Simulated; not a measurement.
# SiO2 (Cristobalite, P4_12_12): pressure against volume, fitted and tested on a withheld row

The database entry behind the starting cell lists a temperature of 340 K, so it need not match the best structure at ambient conditions.

System: SiO2 (Cristobalite, P4_12_12), 8 O and 4 Si in the cell. From the study “Phonons of SiO2 (Cristobalite, P4_12_12) against volume”.

Method: DFT LDA, scalar-relativistic, plane waves, PAW; PAW set soft_1. Settings shared by all rows: cutoff 420 eV, 4×4×4 k-mesh. The PAW files were made for PBE; the program adapts parts of them to the functional of the run, but their partial waves stay those of PBE, an approximation that was not tested in this session. Only the zone centre was solved, so an instability at another wavevector cannot show here.

Each row is one cell with its response, relaxed at fixed volume as far as symmetry leaves anything free; energies are extrapolated to zero smearing, and E0 is that at rest; the axis is the Cartesian z axis of the cell; shape and atoms are relaxed in each cell where symmetry leaves them free.

The table, with one value held back:

```csv
volume (Å³/atom),pressure (GPa)
12.588,?
12.868,1.136
13.148,0.793
13.428,0.493
13.707,0.227
13.847,0.113
13.987,-0.002
14.267,-0.215
14.547,-0.410
14.826,-0.590
```

**Question.** What pressure should the row at volume = 12.588 Å³/atom hold? Fit a suitable law to the other rows.

**Law.** The bulk modulus is B = −dP/d ln V, and it changes with volume, so the pressure is fitted as a parabola in u = ln(V/13.847). In symbols, P = c0 + c1 u + c2 u², with pressure in GPa.

**Fit.** Least squares on 9 rows gives c0 = 0.10978, c1 = -11.9362 and c2 = 26.5247.

```csv
volume (Å³/atom),u,computed,fit,computed − fit
12.868,-0.073325,1.136,1.1276,0.0084
13.148,-0.051799,0.793,0.7992,-0.0062
13.428,-0.030727,0.493,0.5016,-0.0086
13.707,-0.010162,0.227,0.2338,-0.0068
13.847,0,0.113,0.1098,0.0032
13.987,0.01006,-0.002,-0.0076,0.0056
14.267,0.029881,-0.215,-0.2232,0.0082
14.547,0.049316,-0.410,-0.4144,0.0044
14.826,0.068314,-0.590,-0.5818,-0.0082
```

At V = 13.847, where u = 0, the slope gives B = −dP/d ln V = 11.9 GPa. The fit crosses zero pressure at u = 0.00939, V = 13.98 Å³/atom.

**Prediction.** At volume = 12.588 Å³/atom, u = -0.095325, so the law predicts 1.4886 GPa. The computed value is 1.547 GPa, 0.0584 above the prediction (3.9 % of it). The row lies beyond the fitted rows, so this is an extrapolation. The miss is 8.5 times the rms residual of the fit, 0.0069.

So the prediction fails: the law follows the fitted rows but not this one.

Wall times in the study that this comes from, which may hold more runs than are used here (LDA, SiO2, 12 atoms, k-mesh 4×4×4, cutoff 420 eV), all on 8 threads of Arm Neoverse N1, shared host:

| run | runs | wall time |
| --- | --- | --- |
| cell relaxation | 11 | 23 to 33 s each |
| DFPT phonons | 10 | 72 to 79 s each |

[Logs are printed without paths, hosts, clocks, repeated set-up lines and the standing remarks that a program may print on its own settings, such as how far it seeks lower states.]

[Hosts, paths, dates, database ids (printed as entryN), source tags and the programs' standing remarks are cut or masked in the printed files.]
